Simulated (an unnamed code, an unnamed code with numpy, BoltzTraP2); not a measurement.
# ZnGaAsSe: Seebeck coefficient, 900 K against p-type doping, fitted and tested on a withheld row

System: ZnGaAsSe, 1 Zn, 1 Ga, 1 As and 1 Se in the cell, space group R3m. Cell as run: a = 6.866, b = 6.866, c = 6.866 Å, angles 33.4, 33.4, 33.4°, 4 atoms. From the study “Carriers in ZnGaAsSe”.

Method: DFT PBEsol+D3(BJ), scalar-relativistic, plane waves, PAW (unnamed code). Settings shared by all rows: cutoff 420 eV. Semilocal functionals usually give gaps that are too small, and light masses that are too light along with them. Spin–orbit coupling is left out, which can shift and split bands of the heavier elements.

Boltzmann transport in rigid bands with a constant relaxation time, without phonon drag. Mean of the diagonal.

Computed values, one withheld:

```
p-type doping (cm⁻³)  Seebeck coefficient, 900 K (μV/K)
            1.000e17                               31.2
            1.000e18                              637.7
            3.000e18                              571.9
            1.000e19                              472.0
            3.000e19                                  ?
            1.000e20                              279.5
            3.000e20                              195.6
            1.000e21                              118.2
```

Q: Fit the rows given and predict the Seebeck coefficient, 900 K at p-type doping = 3.000e19 cm⁻³.

**Law.** For a non-degenerate semiconductor the Seebeck coefficient moves by (k/e) ln 10 = 198 μV/K for each decade of carriers, a straight line in log10 n. Only rows with |S| over 200 μV/K (a picked bound, near the onset of degeneracy) and past any maximum of |S| are used. In symbols, S = c0 + c1 log10 n, with Seebeck coefficient, 900 K in μV/K.

**Fit.** Least squares on 3 rows: the means are 19.159 for log10 n and 441.133 for the value; the sums about the means are Sxx = 1.19769 and Sxy = -230.024. So c1 = Sxy/Sxx = -192.057 and c0 = 441.133 − c1 × 19.159 = 4120.76.

```
p-type doping (cm⁻³)  log10 n  computed     fit  computed − fit
            3.000e18   18.477     571.9  572.12           -0.22
            1.000e19       19     472.0  471.68            0.32
            1.000e20       20     279.5  279.62           -0.12
```

The slope is -192 μV/K a decade, 97 % of the non-degenerate 198.

**Prediction.** At p-type doping = 3.000e19 cm⁻³, log10 n = 19.477, so the law predicts 380.07 μV/K. The computed value is 378.9 μV/K, 1.17 below the prediction (0.3 % of it). The row lies between fitted rows, so this is an interpolation.

Wall times in the study that this comes from, which may hold more runs than are used here (unnamed code, PBEsol+D3(BJ), ZnGaAsSe, 4 atoms, cutoff 420 eV), all on 2 threads of AMD EPYC 9R45 (Zen 5), shared host:

| run | k-mesh | dense mesh | runs | wall time |
| --- | --- | --- | --- | --- |
| SCF | 6×6×6 | – | 1 | 1.9 s |
| cell relaxation | 12×12×12 | – | 2 | 29 to 52 s each |
| SCF | 12×12×12 | – | 1 | 13 s |
| SCF, dense-mesh levels and bands, from a saved state | 12×12×12 | 18×18×18 | 1 | 29 s |
| SCF and states at listed k-points, from a saved state | 12×12×12 | – | 1 | 12 s |

[Launcher and loader lines and one remark on files are left out of these logs.]

[Logs are printed without paths, hosts, clocks, repeated set-up lines and the standing remarks that a program may print on its own settings, such as how far it seeks lower states.]

[Hosts, paths, dates, database ids (printed as entryN), source tags and the programs' standing remarks are cut or masked in the printed files.]
